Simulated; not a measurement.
**Si3N4 (Fd-3m): G0W0 under other settings**

A base run on Si3N4 (Fd-3m), then changed inputs.

Calculated with an electronic-structure code; G0W0 on PBE, plane waves, PAW.

Report form: the programs' logs are mostly left out.

**1. Set-up**

It takes space group Fd-3m (No. 227, cubic). Conventional cell: a = 7.787 Å, b = 7.787 Å, c = 7.787 Å, α = 90.00°, β = 90.00°, γ = 90.00°. Nearest to Si lie 6 N at 1.89 Å. Nearest to Si lie 4 N at 1.79 Å. N has 4 Si at 1.79 to 1.89 Å nearest. Farther neighbours and most contacts between anions are not listed.

Structure file:

```cif
data_structure
_symmetry_space_group_name_H-M 'Fd-3m:1'
_symmetry_Int_Tables_number 227
_cell_length_a 7.7874
_cell_length_b 7.7874
_cell_length_c 7.7874
_cell_angle_alpha 90.000
_cell_angle_beta 90.000
_cell_angle_gamma 90.000
_cell_volume 472.26
loop_
_atom_site_label
_atom_site_type_symbol
_atom_site_symmetry_multiplicity
_atom_site_Wyckoff_symbol
_atom_site_fract_x
_atom_site_fract_y
_atom_site_fract_z
_atom_site_occupancy
Si1 Si 16 d 0.37500 0.87500 0.12500 1
Si2 Si 8 a 0.25000 0.25000 0.25000 1
N1 N 32 e 0.36756 0.86756 0.36756 1
```

The cell and positions are those that the Materials Project relaxed with its own functionals (PBE, PBE+U or r2SCAN), kept fixed. This is not the form that Si3N4 usually takes at ambient conditions. The default PAW set here is soft_2. Its files were made with PBE.

**2. The base run: 2×2×2 mesh, 252 empty bands, screening to 96 eV**

G0W0 replaces the xc potential by the self-energy, built once from these orbitals. Only a window of levels is corrected, while the sums run over the empty bands that the input names.

Contents of input.yaml:

```yaml
crystal:
  lattice:
    - [0.0, 3.893718, 3.893718]
    - [3.893718, 0.0, 3.893718]
    - [3.893718, 3.893718, 0.0]
  atoms:
    - { symbol: Si, position: [0.125, 0.125, 0.625] }
    - { symbol: Si, position: [0.125, 0.625, 0.125] }
    - { symbol: Si, position: [0.625, 0.125, 0.125] }
    - { symbol: Si, position: [0.125, 0.125, 0.125] }
    - { symbol: Si, position: [0.75, 0.75, 0.75] }
    - { symbol: Si, position: [0.5, 0.5, 0.5] }
    - { symbol: "N", position: [0.367563, 0.367563, 0.367563] }
    - { symbol: "N", position: [0.352689, 0.882437, 0.882437] }
    - { symbol: "N", position: [0.882437, 0.882437, 0.352689] }
    - { symbol: "N", position: [0.882437, 0.352689, 0.882437] }
    - { symbol: "N", position: [0.367563, 0.367563, 0.897311] }
    - { symbol: "N", position: [0.367563, 0.897311, 0.367563] }
    - { symbol: "N", position: [0.882437, 0.882437, 0.882437] }
    - { symbol: "N", position: [0.897311, 0.367563, 0.367563] }
kpoints:
  mp_grid: { grid: [2, 2, 2] }
hamiltonian:
  xc: pbe
scf:
  occupations: { method: fixed }
gw:
  n_empty_bands: 252
  ecut_chi: 96
  qp_bands: [v4, c4]
  qp_kpoints: band_edges
  screening: { model: contour_deformation }
```

Command:

```sh
> dft run input.yaml --threads 24 --pin off --max-ram 82944MiB --backend cuda --events-out ev --progress --plain --runs-dir out --devices 1 --max-vram 78GiB
```

It took 1.5 s on 1 × NVIDIA GB200 (shared by 2 runs) with 24 threads of Arm Neoverse V2, shared host; peak memory 1.2 GiB; 3.3 s of CPU time.

This step gave:

```yaml
bands_summed: 284
rpa_eps_infinity_on_this_mesh_eigenvalues: 6.218, 6.218, 6.218
plane_waves_in_the_screening_matrix: 259
q_points_in_the_mesh: 8
g0w0_gap_on_the_mesh: 4.432 eV
k_of_the_valence_top: 0, 0, 0
k_of_the_conduction_bottom: 0, 0, 0
starting_gap_on_the_mesh: 3.334 eV
z_at_the_valence_top: 0.8016
z_at_the_conduction_bottom: 0.8327
least_direct_g0w0_gap_on_the_computed_points: 4.432 eV
```

The gap on the mesh goes from 3.33 eV to 4.43 eV, a correction of +1.10 eV. Between the two edge states, bare exchange in place of the xc potential would open the gap by 9.01 eV, and correlation takes back 7.91 eV.

**3. Variant: coarser q mesh**

input.yaml: that of step 2 with these lines changed.

```diff
@@ -27,4 +27,4 @@
 gw:
-  n_empty_bands: 252
-  ecut_chi: 96
+  n_empty_bands: 268
+  ecut_chi: 100
   qp_bands: [v4, c4]
@@ -32 +32,2 @@
   screening: { model: contour_deformation }
+  q_mesh: [1, 1, 1]
```

Elapsed: 2 s, on 1 × NVIDIA GB200 (shared by 2 runs) with 24 threads; peak memory 1.2 GiB; 4.7 s of CPU time.

Against the base:

```csv
setting,base,variant
empty bands,252,268
screening cutoff (eV),96,100
q mesh,-,"[1, 1, 1]"
```

```csv
quantity,variant,base
starting gap on the mesh,3.334,3.334
G0W0 gap on the mesh,4.772,4.432
least direct G0W0 gap on the computed points,4.772,4.432
Z at the valence top,0.785,0.802
Z at the conduction bottom,0.813,0.833
```

**4. Variant: accuracy level**

input.yaml: that of step 3 with these lines changed.

```diff
@@ -32,2 +32,2 @@
   screening: { model: contour_deformation }
-  q_mesh: [1, 1, 1]
+accuracy: high
```

Wall time 1.5 s (1 × NVIDIA GB200 (shared by 2 runs) with 24 threads); peak memory 1.2 GiB; 3.7 s of CPU time.

The G0W0 gap on the mesh is 4.452 eV.

Against the base:

```csv
setting,base,variant
empty bands,252,268
screening cutoff (eV),96,100
accuracy,-,high
```

```csv
quantity,variant,base
starting gap on the mesh,3.334,3.334
G0W0 gap on the mesh,4.452,4.432
least direct G0W0 gap on the computed points,4.452,4.432
Z at the valence top,0.801,0.802
Z at the conduction bottom,0.833,0.833
```

**5. Outcome**

| Item | Value |
| --- | --- |
| base | 4.43 eV, 1.5 s |
| coarser q mesh | 4.77 eV, 2 s |
| accuracy level | 4.45 eV, 1.5 s |

**Reading.** Coarser q mesh: the gap moves by +0.34 eV; such settings are too crude to quote. The variant differs from the base in empty bands, screening cutoff and q mesh together, so the change can't be laid to one of them. Accuracy level: the gap moves by +0.02 eV. The variant differs from the base in empty bands, screening cutoff and accuracy together, so the change can't be laid to one of them. All runs here use a coarse mesh and modest cutoffs; they test settings and are not final values. The 2×2×2 mesh is coarse for this cell (its supercell is 11 Å along the shortest edge). The RPA ε∞ on it, from the PBE start, is 6.22; such meshes misread the long-range screening, most where the gap is narrow.

[Paths, hosts, dates, memory and timing lines, banners, echoed tables and standing remarks are left out of the program output.]

[Logs are printed without paths, hosts, clocks, repeated set-up lines and the standing remarks that a program may print on its own settings, such as how far it seeks lower states.]

[Runs of the session that timed out or met a known fault of the program may be left out.]

[Cells called generated may have been cut or substituted from an entry of the Crystallography Open Database or the Materials Project.]

[Hosts, paths, dates, database ids (printed as entryN), source tags and the programs' standing remarks are cut or masked in the printed files.]
